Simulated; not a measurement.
# Lattice dynamics of LiHg (Pm-3m)

Wanted: vibrations and spectra of LiHg (Pm-3m); the cell is already relaxed. After the zone centre comes a 4×4×4 q mesh on a 12×12×12 k mesh.

Main program and level: unnamed code; DFT PBEsol, scalar-relativistic, plane waves, PAW; PAW set soft_1.

The database entry behind the starting cell differs from later determinations by our own check (0.1 to 0.3 % short, probably kX units), so it need not match the best structure at ambient conditions.

## 1. Set-up

It takes space group Pm-3m (No. 221, cubic). Conventional cell: a = 3.257 Å, b = 3.257 Å, c = 3.257 Å, α = 90.00°, β = 90.00°, γ = 90.00°. Nearest to Li lie 8 Hg at 2.82 Å. Nearest to Hg lie 8 Li at 2.82 Å. Farther neighbours are not listed.

## 2. Modes at Γ

The cell comes from relaxations at this level that are not shown. The zone centre comes first: it holds the modes that light can see, as far as symmetry allows. No field response is asked, since the mesh shows no gap.

The input, input.yaml:

```yaml
crystal:
  lattice:
    - [3.2573152035, 0.0, 0.0]
    - [0.0, 3.2573152035, 0.0]
    - [0.0, 0.0, 3.2573152035]
  atoms:
    - { symbol: Li, position: [0.0, 0.0, 0.0] }
    - { symbol: Hg, position: [0.5, 0.5, 0.5] }
kpoints:
  mp_grid: { grid: [12, 12, 12] }
hamiltonian:
  xc: pbesol
  pseudopotentials: { kind: paw, paw: { folder: soft_1 }, xc_functional: pbe }
scf:
  occupations: { method: methfessel_paxton, width: 0.2 }
output:
  eigenvalues: true
phonons:
  method: dfpt
```

On the command line:

```console
$ dft run input.yaml --threads 4 --pin off --max-ram 10240MiB --backend cpu --events-out ev --progress --plain --runs-dir out
```

Numbers of over 12 decimals in the logs are rounded to 6 here.

What it wrote:

```text
Engine: dft, aarch64-unknown-linux-gnu
Pseudopotentials: kind: paw
Pseudopotential: Li, paw, valence charge 3, recommended cutoff 420 eV (normal), soft_1/Li.paw
Pseudopotential: Hg, paw, valence charge 20, recommended cutoff 420 eV (normal), soft_1/Hg.paw
Functional definition: PBEsol
  exchange = pbesol_x
  correlation = pbesol_c
Crystal: 2 atoms, lattice volume = 34.560 Å³
Basis set: ecut = 420 eV, 691 PW (Γ), exchange–correlation on 48×48×48 points (8 copies of the dense FFT grid, shifted against one another)
Bands: 16, of which v1, the nominal top of the filled ones, is band 12 counted from 1 (11 counted from 0)
Symmetry: 48 space group operations
k-points: 196 of 1728 (irreducible under 8 space group operations, time reversal used)
Non-local potential: Li, projectors of the file, l = 0: 3, l = 1: 2, l = 2: 1
Non-local potential: Hg, projectors of the file, l = 0: 3, l = 1: 2, l = 2: 2, l = 3: 1
PAW form: soft (Blöchl's): semilocal exchange-correlation on the pseudo side does not see the compensation charge
PAW frozen core: Hg, regenerated for the run's functional, and the local potential with it (the file was generated under x = pbe(κ = 0.804, μ = 0.219515), c = pbe(β = 0.066725))
PAW one-centre angular grid: Li, 110 points (default); XC on 64 Gauss nodes
PAW one-centre angular grid: Hg, 590 points (default); XC on 64 Gauss nodes
Initial density: superposition of atomic densities (chi_scale 0.1, normalization cell, long waves kept (reshape's long-wave potential 0.00 eV rms))
Initial wavefunctions: pseudopotential atomic-orbital guess
Functional: x = pbesol(κ = 0.804, μ = 0.123457), c = pbesol(β = 0.046)
SCF iter   1: F=—  HF=-13874.393927 eV  |F-HF|=—  |Δ(HF+E_count)|=         —  Δρ=5.33e-2  dr2=1.69e0  ethr=3.10e-3  ⟨swp⟩=4.2  Hψ=13497  notcnv=0
preconditioner: auto → none  [metal: Δε(μ)=0.031 eV  Ē_g=11.914 eV  σ=0.200 eV  W_gap=0.13  n_scr=6 (ndim 8)  ℏωp=22.8 eV  f_vac=0.000  D(μ)=0.58/eV (n_scr^D=0)  sad-step TF]
SCF iter   2: F=—  HF=-13873.987311 eV  |F-HF|=—  |Δ(HF+E_count)|=   4.07e-1  S|Δr|=    0.00e0  Δρ=2.65e-2  dr2=4.41e-1  ethr=3.10e-3  ⟨swp⟩=2.3  Hψ=5797  notcnv=0  defer=54
SCF iter   3: F=—  HF=-13873.814119 eV  |F-HF|=—  |Δ(HF+E_count)|=   1.73e-1  S|Δr|=    0.00e0  Δρ=2.74e-3  dr2=3.17e-3  ethr=1.92e-3  ⟨swp⟩=2.2  Hψ=5036  notcnv=0  defer=54
SCF iter   4: F=—  HF=-13873.816576 eV  |F-HF|=—  |Δ(HF+E_count)|=   2.46e-3  S|Δr|=    0.00e0  Δρ=1.75e-3  dr2=1.17e-3  ethr=1.38e-5  ⟨swp⟩=2.4  Hψ=6283  notcnv=0  defer=54
SCF iter   5: F=—  HF=-13873.816323 eV  |F-HF|=—  |Δ(HF+E_count)|=   2.54e-4  S|Δr|=    0.00e0  Δρ=1.08e-4  dr2=4.77e-6  ethr=5.10e-6  ⟨swp⟩=2.1  Hψ=4384  notcnv=0  defer=54
SCF iter   6: F=—  HF=-13873.816320 eV  |F-HF|=—  |Δ(HF+E_count)|=   2.91e-6  S|Δr|=    0.00e0  Δρ=2.53e-5  dr2=3.90e-7  ethr=2.07e-8  ⟨swp⟩=2.0  Hψ=5006  notcnv=0  defer=54
SCF iter   7: F=—  HF=-13873.816324 eV  |F-HF|=—  |Δ(HF+E_count)|=   4.03e-6  S|Δr|=    0.00e0  Δρ=3.96e-6  dr2=9.30e-9  ethr=1.70e-9  ⟨swp⟩=2.1  Hψ=3830  notcnv=0  defer=54
SCF iter   8: F=—  HF=-13873.816324 eV  |F-HF|=—  |Δ(HF+E_count)|=   3.96e-9  S|Δr|=    0.00e0  Δρ=3.78e-7  dr2=5.87e-11  ethr=4.04e-11  ⟨swp⟩=2.2  Hψ=4202  notcnv=0  defer=54
SCF iter   9: F=-13873.816324 eV  HF=-13873.816324 eV  |F-HF|=3.64e-12  |Δ(HF+E_count)|=  3.64e-11  S|Δr|=    0.00e0  Δρ=3.50e-8  dr2=2.43e-13  ethr=1.00e-12  ⟨swp⟩=6.8  Hψ=13628  notcnv=0
SCF 1 converged in 9 iterations: F = -13873.816324 eV  dr2 = 2.43e-13
  greatest PAW one-centre occupation: 1.000 electrons in one spin orbital (limit 2), on the Hg atom at site 1 (counted from 0), in its partial waves of l = 0
DFPT response loops at Γ: preconditioner auto → Kerker (q_TF=auto, 2.549 Å⁻¹) (partly filled bands, converged f_vac=0.000); β = 1.00, the filter's whole step (`scf.mixing.beta` (0.50) is not read by the response loops under this deck's `scf.mixing.preconditioner`; to damp them name `kerker` or `kerker_dos`, under which they read `scf.mixing.beta`, and type it under 1.00, their step now; both keys bind the ground state too); Broyden in place of MSR1
SCF converged after 9 iterations
Stability not checked: this state was not tested for a lower state beside it, because cold or Methfessel-Paxton smearing, or corrected tetrahedra, fill the levels in a way that the test cannot read (fill_not_monotonic; see scf.lower_state_search)
Free energy (F): -13873.816324 eV
Harris-Foulkes:  -13873.816324 eV  (|F-HF|=3.64e-12)
Internal energy: -13873.817920 eV  (E = F + TS)
E sigma→0 (E₀):  -13873.816723 eV
Entropy (-TS):   0.001596 eV (0.798 meV/atom)
Fermi energy:    11.498423 eV
--- Per-component energies (eV) ---
  E_band       = -524.028672
  E_kinetic    = 592.309831
  E_local      = -2954.421420  (includes V_loc(G=0)·N_el)
  E_nonlocal   = 65.585556
  E_hartree    = 1253.742478
  E_xc         = -218.715095
  E_vxc        = -261.766832  (∫ρ·V_xc dr)
  E_paw        = -9834.924363  (= ΣΔE_a)
  E_vpaw       = -473.221407  (= ΣTr[D̂ρ^β])
  E_aug_tail   = 0.000665  (compensation charges beyond the density's cutoff)
  E_ewald      = -2777.724282
  E_core_change = 0.328710  (= ΣΔE_core)
  E_smearing   = 0.001596  (= −TS)
  E_closure    = 0.000000  (closes the sum)
  Σ components = -13873.816324   (vs F -13873.816324, Δ=0.00e0)
--- Band table (eV; the first three rows and the last of 196) ---
  k-point 0: bands = [... 8 lower, 4.7437, 4.7437, 4.7437, 16.7008, 16.7008, 16.7008, 21.9150, 21.9150]
  k-point 1: bands = [... 8 lower, 4.7103, 4.7103, 4.7466, 15.9847, 16.8522, 16.8522, 21.8899, 22.4126]
  k-point 2: bands = [... 8 lower, 4.6209, 4.6209, 4.7545, 14.4871, 17.2945, 17.2945, 21.8178, 22.6328]
  k-point 195: bands = [... 8 lower, 5.2384, 5.2384, 12.7343, 13.9063, 13.9063, 13.9063, 16.7769, 16.7769]
--- Phonons (Γ-DFPT): 2 representative perturbations + reference, on 196 of 1728 k-points (Σ response iterations 6) ---
  k mesh reduced under 8 symmetry operations, with k and −k counted as one. Each operation leaves every solved perturbation unchanged. A smaller set is not used because it would not reduce the number of displacements times k-points to solve
  ASR residual: 6.283e-6 → 0.000e0 eV/Å²; symmetrization residual: 4.523e-7 eV/Å²
  ASR residual per site (eV/Å²): 6.28e-6 6.14e-6
  Γ frequencies (cm⁻¹): 0.00 0.00 0.00 275.10 275.10 275.10
  non-analytic LO–TO correction: not included (Born effective charges unavailable; polar crystals: no LO–TO splitting at Γ)
```

Run time: 6 s. Hardware: 4 threads of Arm Neoverse V2, shared host; peak memory 0.55 GiB.

This step gave:

```
volume per atom                                         : 17.28 Å³
gap on the k-mesh                                       : 0 eV
sum-rule residual before enforcement                    : 6.28e-6 eV/Å²
point group                                             : m-3m
highest optical mode at the zone centre (no LO-TO term) : 275.1 cm⁻¹
lowest optical zone-centre mode                         : 275.1 cm⁻¹
```

Patterns of degenerate modes are one choice out of their space. The modes at Γ (shares of kinetic energy by element, %):

```csv
mode,frequency (cm⁻¹),symmetry,Li %,Hg %
1,0.0,acoustic,3,97
2,0.0,acoustic,3,97
3,0.0,acoustic,3,97
4,275.1,T1u,97,3
5,275.1,T1u,97,3
6,275.1,T1u,97,3
```

Displacements in mode 5 (275.1 cm⁻¹), the largest set to 1:
```
Li1  1.00  0.00  0.00
Hg2 -0.03  0.00  0.00
```

Before it was imposed, the acoustic sum rule was missed by 6.3e-6 eV/Å². Small misses are needed for a sound result but don't prove that mesh and cutoff are converged. The lowest optical mode is real, 275 cm⁻¹.

## 3. Phonons on a q mesh

Stability and thermal properties need the whole zone. Linear response on a 4×4×4 q mesh gives force constants as far as a supercell of that size would.

Edit input.yaml of step 2 so:

```diff
@@ -19 +19,8 @@
   method: dfpt
+  qmesh: [4, 4, 4]
+  temperatures: { t_max: 1000, t_step: 50 }
+  qpath:
+    path:
+      - [[0.0, 0.0, 0.0], [0.0, 0.5, 0.0], [0.5, 0.5, 0.0], [0.0, 0.0, 0.0], [0.5, 0.5, 0.5], [0.0, 0.5, 0.0]]
+      - [[0.5, 0.5, 0.5], [0.5, 0.5, 0.0]]
+    npoints: 10
```

What it wrote:

```text
[...]
Crystal: 2 atoms, lattice volume = 34.560 Å³
Basis set: ecut = 420 eV, 691 PW (Γ), exchange–correlation on 48×48×48 points (8 copies of the dense FFT grid, shifted against one another)
Bands: 16, of which v1, the nominal top of the filled ones, is band 12 counted from 1 (11 counted from 0)
Symmetry: 48 space group operations
k-points: 84 of 1728
[...]
SCF iter   1: F=—  HF=-13874.393929 eV  |F-HF|=—  |Δ(HF+E_count)|=         —  Δρ=5.33e-2  dr2=1.69e0  ethr=3.10e-3  ⟨swp⟩=4.2  Hψ=5803  notcnv=0
[...]
SCF iter   9: F=-13873.816324 eV  HF=-13873.816324 eV  |F-HF|=5.46e-12  |Δ(HF+E_count)|=  5.09e-11  S|Δr|=    0.00e0  Δρ=3.48e-8  dr2=2.39e-13  ethr=1.00e-12  ⟨swp⟩=7.2  Hψ=5871  notcnv=0
SCF 1 converged in 9 iterations: F = -13873.816324 eV  dr2 = 2.39e-13
[...]
phonons: the bands overlap, so this run is a metal and interpolates without the dipole-dipole term. If the crystal is really an insulator or semiconductor, its LO-TO splitting is missing
NSCF: frozen V_eff on 84 k-points
[...]
DFPT response loops at q = (0, 0, 0) (fractional): preconditioner auto → Kerker (q_TF=auto, 2.549 Å⁻¹) (partly filled bands, converged f_vac=0.000); β = 1.00, the filter's whole step (`scf.mixing.beta` (0.50) is not read by the response loops under this deck's `scf.mixing.preconditioner`; to damp them name `kerker` or `kerker_dos`, under which they read `scf.mixing.beta`, and type it under 1.00, their step now; both keys bind the ground state too); Broyden in place of MSR1
[...]
SCF converged after 9 iterations
[...]
Free energy (F): -13873.816324 eV
[...]
Internal energy: -13873.817920 eV  (E = F + TS)
E sigma→0 (E₀):  -13873.816723 eV
Entropy (-TS):   0.001596 eV (0.798 meV/atom)
Fermi energy:    11.498423 eV
[...]
--- Band table (eV; the first three rows and the last of 84) ---
  k-point 0: bands = [... 8 lower, 4.7437, 4.7437, 4.7437, 16.7008, 16.7008, 16.7008, 21.9150, 21.9150]
  k-point 1: bands = [... 8 lower, 4.7103, 4.7103, 4.7466, 15.9847, 16.8522, 16.8522, 21.8899, 22.4126]
  k-point 2: bands = [... 8 lower, 4.6209, 4.6209, 4.7545, 14.4871, 17.2945, 17.2945, 21.8178, 22.6328]
  k-point 83: bands = [... 8 lower, 5.2384, 5.2384, 12.7343, 13.9063, 13.9063, 13.9063, 16.7769, 16.7769]
--- Phonons (Γ-DFPT): 2 representative perturbations + reference (Σ response iterations 6) ---
  ASR residual: 6.221e-6 → 0.000e0 eV/Å²; symmetrization residual: 4.936e-7 eV/Å²
  ASR residual per site (eV/Å²): 6.11e-6 6.22e-6
  Γ frequencies (cm⁻¹): 0.00 0.00 0.00 275.10 275.10 275.10
--- Phonons (arbitrary-q DFPT): 10 irreducible q on the 4×4×4 mesh ---
  q = [0.0000, 0.0000, 0.0000] (star 1, of the zone-centre solve; hermiticity 5.29e-7, symmetrization 1.10e-11): -0.00 0.00 0.00 275.10 275.10 275.10
  q = [0.0000, 0.0000, 0.2500] (star 6, 4 solved perturbations in 1848 linear systems a pass and spin channel, the states on 588 of 1728 k-point pairs; hermiticity 4.14e-7, symmetrization 1.32e-13): 39.57 39.57 49.68 285.29 285.29 305.59
[...]
q = [0.0000, 0.2500, -0.5000] (star 12, 6 solved perturbations on 588 of 1728 k-point pairs; hermiticity 1.23e-7, symmetrization 1.09e-13): 44.93 51.62 54.74 285.06 300.76 320.03
[...]
sum rule: each row above includes the acoustic sum rule's correction from the zone centre's row sums; it moved no ω² by more than (0.49 cm⁻¹)²
  mesh force constants: q→R imaginary residual 3.39e-18; ASR residual 6.221e-6 → 0.000e0 eV/Å²; symmetrization residual 2.220e-15 eV/Å²
  interpolated dispersion: 62 rows × 6 modes
  density of states and harmonic sums: on the 20×20×20 q-mesh, interpolated from the force constants of a 4×4×4 supercell (no non-analytic term)
  largest difference from the sums on the solved wave vectors: F 1.46e-2 eV, S 1.86e-5 and C_V 4.01e-6 eV/K
  zero-point energy: 0.065249 eV/cell   skipped modes (ω ≤ 0): 3   left out of the sums: 6.25e-5 of the cell's modes: C_V's classical limit lies that fraction below 3 k_B per atom; for a crystal, a wire or a layer, F and S can be off by more, and a phonons.interpolated_qmesh denser along its periods is the remedy for the sampling
```

It took 2.8 min on 4 threads; peak memory 1.3 GiB; 11 min of CPU time.

This step gave:

* sum-rule residual before enforcement: 6.22e-6 eV/Å²
* lowest frequency on the path: 0 cm⁻¹
* highest frequency on the path or at a solved wavevector: 323.4 cm⁻¹
* mean frequency: 175.4 cm⁻¹
* Debye temperature (second moment): 402 K
* logarithmic mean frequency: 120.1 cm⁻¹
* lowest mode on the q mesh (acoustic modes at Γ apart): 27.88 cm⁻¹
* zero-point energy per atom: 32.62 meV
* heat capacity at 300 K: 22.91 J/(mol atoms K)
* vibrational entropy at 300 K: 39.77 J/(mol atoms K)
* edges of the widest gap between branches, on path and mesh: 66.6, 275.1 cm⁻¹

Frequencies (cm⁻¹) solved at each irreducible wavevector; negative means imaginary. Frequencies by wavevector, by row:

```csv
q in reciprocal lattice units,star,mode 1,mode 2,mode 3,mode 4,mode 5,mode 6
0 0 0,1,0,0,0,275.1,275.1,275.1
0 0 0.25,6,39.6,39.6,49.7,285.3,285.3,305.6
0 0 -0.5,3,52.8,52.8,66.6,296.1,296.1,312
0 0.25 0.25,12,27.9,48.2,59.9,286.3,295.2,307.6
0 0.25 -0.5,12,44.9,51.6,54.7,285.1,300.8,320
0 -0.5 -0.5,3,35.9,35.9,56.4,275.1,317,317
0.25 0.25 0.25,8,47.9,47.9,55.4,301.9,303.5,303.5
0.25 0.25 -0.5,12,44.4,50.4,56.7,289,308,323.4
0.25 -0.5 -0.5,6,55.3,55.3,55.8,299.1,320.3,320.3
-0.5 -0.5 -0.5,1,62,62,62,320.6,320.6,320.6
```

Interpolated from a 4×4×4 q mesh. The phonon branches at the labelled points (cm⁻¹):

```csv
point,branch 1,branch 2,branch 3,branch 4,branch 5,branch 6
Γ,0,0,0,275,275,275
halfway,40,40,50,285,285,306
X,53,53,67,296,296,312
halfway,45,52,55,285,301,320
M,36,36,56,275,317,317
halfway,28,48,60,286,295,308
Γ,0,0,0,275,275,275
halfway,48,48,55,302,304,304
R,62,62,62,321,321,321
halfway,44,50,57,289,308,323
X,53,53,67,296,296,312
jump to R,62,62,62,321,321,321
halfway,55,55,56,299,320,320
M,36,36,56,275,317,317
```

The phonon branches as a text plot (rows in cm⁻¹):

```
    317 |    ****************            ************************
    303 |   *     ****    *****      *******      * ****    **
    290 |  *********       ******   ****           *******    *
    276 |***        *******    ******                          **
    263 |
    249 |
    236 |
    222 |
    209 |
    195 |
    182 |
    168 |
    155 |
    141 |
    128 |
    115 |
    101 |
     88 |
     74 |
     61 |    ******************      ****  **********************
     47 |   **********   *******    *  *****      ********    **
     34 |  **        ********* **    **                         *
     20 | **                  **** **
      7 |*                       ***
         Γ      X      M          Γ            R        X|R     M
```

[end of part 1 of 2]

[Logs are printed without paths, hosts, clocks, repeated set-up lines and the standing remarks that a program may print on its own settings, such as how far it seeks lower states.]

[Hosts, paths, dates, database ids (printed as entryN), source tags and the programs' standing remarks are cut or masked in the printed files.]
